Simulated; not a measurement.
# FeBiO3: which magnetic order is lowest, part 2 of 2

Does FeBiO3 prefer parallel or opposed moments?

Plane-wave spin-polarised DFT; first run at LDA with U = 4.5 eV on Fe d; each input names its own settings.

So far, largest site moment (μB): step 2 (start 1: ferro +) 3.89; step 3 (order 2, typed as antiferro q=(1/2,1/2,1/2) +−) 3.77; step 4 (run 3 (antiferro q=(0,1/2,1/2) +−)) 3.81.

### Step 5. Order 4, typed as antiferro q=(0,0,1/2) +−

Level of this step: LDA with U = 4.5 eV on Fe d; plane-wave spin-polarised DFT, collinear, default PAW files, self-consistent single point.

A self-consistent run from these starting moments shows which magnetic state they lead to.

The shells start from the occupation matrices of the lowest run so far, in the hope that the orders share one orbital state.

This order needs a doubled cell of 10 atoms.

This run holds the same structure in another cell (b 7.904 → 3.952 Å, c 5.608 → 7.904 Å, α 44.8 → 89.6°).

File input.yaml:

```yaml
crystal:
  lattice:
    - [2.7847143978, 1.6077556072, 2.2975621059]
    - [-2.7847143978, 1.6077556072, 2.2975621059]
    - [0.0, -6.4310224286, 4.5951242118]
  atoms:
    - { symbol: Fe, position: [0.5, 0.5, 0.25], spin: 4.0 }
    - { symbol: Fe, position: [0.5, 0.5, 0.75], spin: -4.0 }
    - { symbol: Bi, position: [0.0, 0.0, 0.0] }
    - { symbol: Bi, position: [0.0, 0.0, 0.5] }
    - { symbol: O, position: [0.0, 0.5, 0.25] }
    - { symbol: O, position: [0.0, 0.5, 0.75] }
    - { symbol: O, position: [0.5, 0.0, 0.25] }
    - { symbol: O, position: [0.5, 0.0, 0.75] }
    - { symbol: O, position: [0.5, 0.5, 0.0] }
    - { symbol: O, position: [0.5, 0.5, 0.5] }
magnetization:
  spin_polarized: true
kpoints:
  mp_grid: { grid: [8, 8, 4] }
hamiltonian:
  xc: lda
  hubbard:
    occupation_matrices:
      a0_more:
        matrix:
          - [0.9968, 0.0, 0.0, 0.0, 0.0]
          - [0.0, 0.9885, 0.0, 0.0, 0.0059]
          - [0.0, 0.0, 0.9885, 0.0059, 0.0]
          - [0.0, 0.0, 0.0059, 0.9928, 0.0]
          - [0.0, 0.0059, 0.0, 0.0, 0.9928]
      a0_less:
        matrix:
          - [0.1036, 0.0, 0.0, 0.0, 0.0]
          - [0.0, 0.2722, 0.0, 0.0, -0.1182]
          - [0.0, 0.0, 0.2722, -0.1182, 0.0]
          - [0.0, 0.0, -0.1182, 0.1862, 0.0]
          - [0.0, -0.1182, 0.0, 0.0, 0.1862]
    sites:
      - { site: 0, l: d, u_eff: 4.5, starting_ns: [{ spin: up, occupation_matrix: a0_more }, { spin: down, occupation_matrix: a0_less }] }
      - { site: 1, l: d, u_eff: 4.5, starting_ns: [{ spin: up, occupation_matrix: a0_less }, { spin: down, occupation_matrix: a0_more }] }
    projectors: ortho-atomic
scf:
  occupations: { method: fermi_dirac, width: 0.05 }
  lower_state_search: "off"
checkpoint:
  write: ground.run
  compress: false
  write_wavefunctions: false
  write_every: 100000
```

Launch:

```console
dft run input.yaml --threads 4 --pin off --max-ram 8192MiB --backend cpu --events-out ev --progress --plain --runs-dir out
```

Numbers of over 12 decimals in the logs are rounded to 6 here.

Output:

```text
[...]
Crystal: 10 atoms, lattice volume = 123.438 Å³
Basis set: ecut = 420 eV, 2435 PW (Γ)
Bands: 64, of which v1, the nominal top of the filled ones, is band 49 counted from 1 (48 counted from 0)
Symmetry: 4 space group operations
[...]
k-points: 78 of 256
[...]
Starting moments: Σ|m| = 8 μB on 2 of 10 sites
[...]
Free energy (F): -36333.473030 eV
[...]
Internal energy: -36333.463739 eV  (E = F + TS)
E sigma→0 (E₀):  -36333.468384 eV
Entropy (-TS):   -0.009291 eV (-0.929 meV/atom)
Fermi energy:    12.343551 eV
[...]
--- Specified on-site occupations, and those of the state reported ---
  electrons in the specified blocks: 11.9596 specified, 11.8782 found
[...]
Occupation matrices written to <dir>
[key lines of the parts left out:]
SCF converged after 15 iterations
Magnetization: 0.0000 μB (49.0000 up, 49.0000 down)
```

Wall time 17 s (4 threads of Arm Neoverse V1, shared host); peak memory 1.2 GiB.

The run ends antiferromagnetic, with moments up to 3.84 μB, 28.1 meV an atom below the first run in free energy.

### Step 6. Order 5, typed as ferro +

An open shell under U can end in several orbital states, so this order is run again from the occupation matrices of the lowest run so far.

File input.yaml:

```yaml
crystal:
  lattice:
    - [2.7847143978, 1.6077556072, 2.2975621059]
    - [-2.7847143978, 1.6077556072, 2.2975621059]
    - [0.0, -3.2155112143, 2.2975621059]
  atoms:
    - { symbol: Fe, position: [0.5, 0.5, 0.5], spin: 4.0 }
    - { symbol: Bi, position: [0.0, 0.0, 0.0] }
    - { symbol: O, position: [0.0, 0.5, 0.5] }
    - { symbol: O, position: [0.5, 0.0, 0.5] }
    - { symbol: O, position: [0.5, 0.5, 0.0] }
magnetization:
  spin_polarized: true
kpoints:
  mp_grid: { grid: [8, 8, 8] }
hamiltonian:
  xc: lda
  hubbard:
    occupation_matrices:
      a0_more:
        matrix:
          - [0.9968, 0.0, 0.0, 0.0, 0.0]
          - [0.0, 0.9885, 0.0, 0.0, 0.0059]
          - [0.0, 0.0, 0.9885, 0.0059, 0.0]
          - [0.0, 0.0, 0.0059, 0.9928, 0.0]
          - [0.0, 0.0059, 0.0, 0.0, 0.9928]
      a0_less:
        matrix:
          - [0.1036, 0.0, 0.0, 0.0, 0.0]
          - [0.0, 0.2722, 0.0, 0.0, -0.1182]
          - [0.0, 0.0, 0.2722, -0.1182, 0.0]
          - [0.0, 0.0, -0.1182, 0.1862, 0.0]
          - [0.0, -0.1182, 0.0, 0.0, 0.1862]
    sites:
      - { site: 0, l: d, u_eff: 4.5, starting_ns: [{ spin: up, occupation_matrix: a0_more }, { spin: down, occupation_matrix: a0_less }] }
    projectors: ortho-atomic
scf:
  occupations: { method: fermi_dirac, width: 0.05 }
  lower_state_search: "off"
checkpoint:
  write: ground.run
  compress: false
  write_wavefunctions: false
  write_every: 100000
```

Output:

```text
[...]
Crystal: 5 atoms, lattice volume = 61.719 Å³
Basis set: ecut = 420 eV, 1213 PW (Γ)
Bands: 32, of which v1, the nominal top of the filled ones, is band 25 counted from 1 (24 counted from 0)
Symmetry: 12 space group operations
[...]
k-points: 65 of 512
[...]
Starting moments: Σ|m| = 4 μB on 1 of 5 sites
[...]
Free energy (F): -18166.595802 eV
[...]
Internal energy: -18166.588468 eV  (E = F + TS)
E sigma→0 (E₀):  -18166.592135 eV
Entropy (-TS):   -0.007334 eV (-1.467 meV/atom)
Fermi energy:    12.384101 eV
[...]
--- Specified on-site occupations, and those of the state reported ---
  electrons in the specified blocks: 5.9798 specified, 5.9111 found
[...]
Occupation matrices written to <dir>
[key lines of the parts left out:]
SCF converged after 14 iterations
Magnetization: 4.9050 μB (26.9525 up, 22.0475 down)
```

Elapsed: 5.8 s, on 4 threads; peak memory 0.52 GiB; 22 s of CPU time.

The run ends ferromagnetic, with moments up to 3.89 μB.

It ends on the same state as the earlier run of this order.

### Step 7. The states side by side

Lowest of the starts tried; no proof of the ground state. Ranking, by row:

```tsv
typed order	final state	order kept	energy over the lowest (meV an atom)	energy (meV a magnetic atom)	largest moment (μB)	net moment (μB a cell)	atoms
antiferro q=(1/2,1/2,1/2) +-	antiferromagnetic	yes	0	0	3.769	0	10
antiferro q=(0,1/2,1/2) +-	antiferromagnetic	yes	20.21	101	3.805	0	10
antiferro q=(0,0,1/2) +-	antiferromagnetic	yes	42.31	211.5	3.836	0	10
ferro +	ferromagnetic	yes	70.45	352.2	3.891	4.905	5
```

### Step 8. Check by the couplings

Couplings from a run on the lowest state (constrained moments), the nearest shells, then any above a tenth of the largest J:

```tsv
pair	distance (Å)	mean J (meV)	range within the shell (meV)
Fe–Fe	3.95	-19.4	0
Fe–Fe	5.57	0.0719	0
Fe–Fe	5.61	0.0779	0
Fe–Fe	6.83	0.0333	0
Fe–Fe	6.89	0.0200	0
Fe–Fe	7.90	0.783	0
Fe–Fe	8.81	-0.0834	0
Fe–Fe	8.86	-0.0822	0
```

With E = −Σ J e·e over ordered pairs, summed pair by pair out to 11.86 Å, the orders cost (meV a magnetic atom):

```tsv
typed order	self-consistent	from the couplings
antiferro q=(1/2,1/2,1/2) +-	0.0	0.0
antiferro q=(0,1/2,1/2) +-	101.0	79.8
antiferro q=(0,0,1/2) +-	211.5	159.5
ferro +	352.3	237.3
```

### Step 9. What came out

| Property | Result |
| --- | --- |
| lowest state found | antiferromagnetic (typed antiferro q=(1/2,1/2,1/2) +−) |
| largest site moment in that state | 3.77 μB |
| net moment a cell in that state | 0 μB |
| next state | antiferromagnetic, 101 meV a magnetic atom higher |

What this shows: Of the runs that finished, the antiferromagnetic state from the start «antiferro q=(1/2,1/2,1/2) +−» lies lowest, with moments up to 3.77 μB, 101 meV a magnetic atom below the next, another antiferromagnetic state. The moments on Fe change by no more than 4 % between the orders, so they keep their size. The couplings rank the orders as the self-consistent runs do; the largest miss is 115 meV, on an order at 352 meV.

What this leaves open: Only free energies at a smearing of 0.05 eV are compared; with states at the Fermi level the differences shift at zero width. Only 4 distinct end states were reached, which is no proof of the ground state: further patterns and wavevectors are not in the ranking. The cell is a database entry; whether it is the phase that this substance takes at low temperature was not checked, so the results belong to this structure alone. The program's own search for lower states was off in the run that this rests on.

[Logs and program files are shortened in this print: banners, set-up blocks, solver, clock and traceback lines can be left out without a mark of their own.]

[Logs are printed without paths, hosts, clocks, repeated set-up lines and the standing remarks that a program may print on its own settings, such as how far it seeks lower states.]

[Hosts, paths, dates, database ids (printed as entryN), source tags and the programs' standing remarks are cut or masked in the printed files.]

[Where a cell is said to come from a database of computed structures, the database is the Materials Project.]
